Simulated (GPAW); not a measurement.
# BaFeO3: two couplings from three orders, and a test

Aim: get Heisenberg couplings of BaFeO3 from the energies of collinear orders, with pencil and paper, and test them on an order left out of the fit.

Main program and level: GPAW 26.7.0; PBE with U = 4.5 eV on Fe d; plane waves with GPAW's PAW setups, scalar-relativistic.

## Step 1: Set-up

Symmetry: Pm-3m, No. 221, cubic system. The conventional cell has a = 3.952 Å, b = 3.952 Å, c = 3.952 Å, α = 90.00°, β = 90.00°, γ = 90.00°. Ba has 12 O at 2.79 Å nearest. Nearest to Fe lie 6 O at 1.98 Å. Nearest to O lie 2 Fe at 1.98 Å and 4 Ba at 2.79 Å. Farther neighbours and most contacts between anions are not listed.

The cell comes from a database of computed structures and need not be the stable phase.

## Step 2: The parallel order

All energies count from this run. A Hubbard term is added for the open shell, at a value in common use.

order1.py reads:

```python
import json
import numpy as np
from ase import Atoms
from ase.parallel import paropen, parprint
from gpaw import GPAW

atoms = Atoms(['Ba', 'Fe', 'O', 'O', 'O'],
    cell=[[3.95156667, 0.0, 0.0],
         [0.0, 3.95156667, 0.0],
         [0.0, 0.0, 3.95156667]],
    scaled_positions=[[0.0, 0.0, 0.0],
         [0.5, 0.5, 0.5],
         [0.0, 0.5, 0.5],
         [0.5, 0.0, 0.5],
         [0.5, 0.5, 0.0]],
    pbc=True,
    magmoms=[0.0, 4.0, 0.0, 0.0, 0.0])
atoms.calc = GPAW(mode={'name': 'pw', 'ecut': 700},
    xc='PBE',
    kpts={'size': (6, 6, 6), 'gamma': True},
    occupations={'name': 'fermi-dirac', 'width': 0.05},
    convergence={'density': 1e-05, 'energy': 1e-05},
    maxiter=200,
    setups={'Fe': ':d,4.5'},
    symmetry={'tolerance': 1e-4},
    txt='order1.txt')
e = atoms.get_potential_energy(force_consistent=True)
res = {'free_energy': e, 'energy_sigma0': atoms.get_potential_energy(), 'fermi_energy': atoms.calc.get_fermi_level()}
res['moments'] = atoms.get_magnetic_moments().tolist()
res['total'] = atoms.get_magnetic_moment()
parprint('site moments (muB):', np.round(res['moments'], 3))
parprint(f"total moment: {res['total']:.3f} muB")
parprint(f'free energy: {e:.6f} eV')
atoms.calc.write('order1.gpw')
with paropen('results.json', 'w') as f:
    json.dump(res, f)
```

Command:

```sh
$ OMP_NUM_THREADS=1 mpirun -n 4 gpaw python order1.py > order1.log
```

Numbers of over 12 decimals in the logs are rounded to 6 here.

Output:

```text
site moments (muB): [3.000e-03 3.922e+00 2.800e-02 2.800e-02 2.800e-02]
total moment: 4.117 muB
free energy: -33.973465 eV

--- order1.txt ---
Input parameters:
  mode=PW(ecut=700),
  convergence={'density': 1e-05, 'energy': 1e-05},
  kpts=MonkhorstPack(size=(6, 6, 6), gamma=True),
  maxiter=200,
  occupations=Occupations(name='fermi-dirac', width=0.05),
  setups={'Fe': ':d,4.5'},
  symmetry=Symmetry(tolerance=0.0001),
[...]
|         13 |         4.365 |     1.000 |         7.525 |     0.970 |
|         14 |         4.365 |     1.000 |         7.525 |     0.970 |
[...]
|         22 |        12.987 |     0.000 |        13.028 |     0.000 |
|         23 |        14.628 |     0.000 |        15.132 |     0.000 |
|         24 |        15.948 |     0.000 |        16.325 |     0.000 |
|         25 |        18.474 |     0.000 |        16.325 |     0.000 |

No gap
No difference between direct/indirect transitions

[key lines of the parts left out:]
Free energy:     -33.973465
Converged in 13 steps
dipole moment: (-35.007160, -35.007160, -35.007160)  # |e|*Ang
Fermi level: 7.698
```

The job ended after 20 s (4 MPI ranks of Intel Xeon Platinum 8259CL at 2.50GHz (Skylake/Cascade Lake), shared host; peak memory 0.84 GiB; 81 s of CPU time).

Spin moment in the augmentation sphere by atom:

| atom | spin moment in the augmentation sphere (μB) |
| --- | --- |
| Ba1 | 0.00 |
| Fe2 | 3.92 |
| O3 | 0.03 |
| O4 | 0.03 |
| O5 | 0.03 |

Read from the output:

```yaml
magnetization: 4.117 μB
final_state: ferromagnetic
```

After 13 cycles the largest moment stands at 3.92 μB.

## Step 3: The orders used for the fit

The other orders were run with the same settings, on meshes that hold the same points. Free energies (smearing 0.05 eV, its entropy term included) are divided by the number of Fe atoms; q is in fractions of the reciprocal vectors of the first run's cell.

| order | atoms | mesh | free energy (eV) | eV per Fe | largest moment (μB) |
| --- | --- | --- | --- | --- | --- |
| F + | 5 | 6×6×6 | -33.9735 | -33.9735 | 3.92 |
| AF q=(1/2,1/2,1/2) +- | 10 | 3×6×6 | -67.4910 | -33.7455 | 3.92 |
| AF q=(0,1/2,1/2) +- | 10 | 6×3×6 | -67.6681 | -33.8341 | 3.90 |

## Step 4: Counting neighbours

With E = −Σ J e_i·e_j over ordered pairs of unit vectors, turning a neighbour from parallel to opposed costs 2J a Fe atom. So an order lies 2 Σ n J over the parallel one, n being the opposed neighbours in each shell.

| shell | distance (Å) | neighbours | opposed in AF q=(1/2,1/2,1/2) +- | opposed in AF q=(0,1/2,1/2) +- | opposed in AF q=(0,0,1/2) +- |
| --- | --- | --- | --- | --- | --- |
| J1 | 3.95 | 6 | 6 | 4 | 2 |
| J2 | 5.59 | 12 | 0 | 8 | 8 |
| J3 | 6.84 | 8 | 8 | 0 | 8 |

Only J1 and J2 are kept.

## Step 5: Solving

```
2 × 6 × J1 = +227.97 meV    (AF q=(1/2,1/2,1/2) +-)
2 × 4 × J1 + 2 × 8 × J2 = +139.39 meV    (AF q=(0,1/2,1/2) +-)
J1 = +19.00 meV
J2 = -0.79 meV
```

## Step 6: The test

The couplings now give the orders that were left out:

```
2 × 2 × (+19.00) + 2 × 8 × (-0.79) = +63.36 meV    (AF q=(0,0,1/2) +-)
```

The runs themselves:

| order | atoms | mesh | free energy (eV) | eV per Fe | largest moment (μB) | over the parallel order (meV) | foretold (meV) |
| --- | --- | --- | --- | --- | --- | --- | --- |
| AF q=(0,0,1/2) +- | 10 | 6×6×3 | -67.7876 | -33.8938 | 3.90 | +79.66 | +63.36 |

## Step 7: Summary of results

| Item | Value |
| --- | --- |
| J1 (Fe–Fe at 3.95 Å) | 19 meV |
| J2 (Fe–Fe at 5.59 Å) | -0.79 meV |
| largest miss on the orders left out | 16 meV |

**Reading.** The model misses the order left out by 16 meV, 7.2 % of the span of the orders, so it holds only roughly. The first dropped shell that the test feels is J3 at 6.84 Å. The site moments spread by 0.55 % over the orders. In a metal couplings reach far, and the mesh was not tested. The couplings are effective ones: further shells with opposed neighbours are folded into them or show in the miss. No mean-field temperature is given: it needs a model that holds, an unfrustrated order and couplings in all three dimensions. The net moment is no whole number, as in a metal, where a U can create or inflate moments that the crystal lacks.

[Logs and program files are shortened in this print: banners, set-up blocks, solver, clock and traceback lines can be left out without a mark of their own.]

[Logs are printed without paths, hosts, clocks, repeated set-up lines and the standing remarks that a program may print on its own settings, such as how far it seeks lower states.]

[Hosts, paths, dates, database ids (printed as entryN), source tags and the programs' standing remarks are cut or masked in the printed files.]

[Where a cell is said to come from a database of computed structures, the database is the Materials Project.]
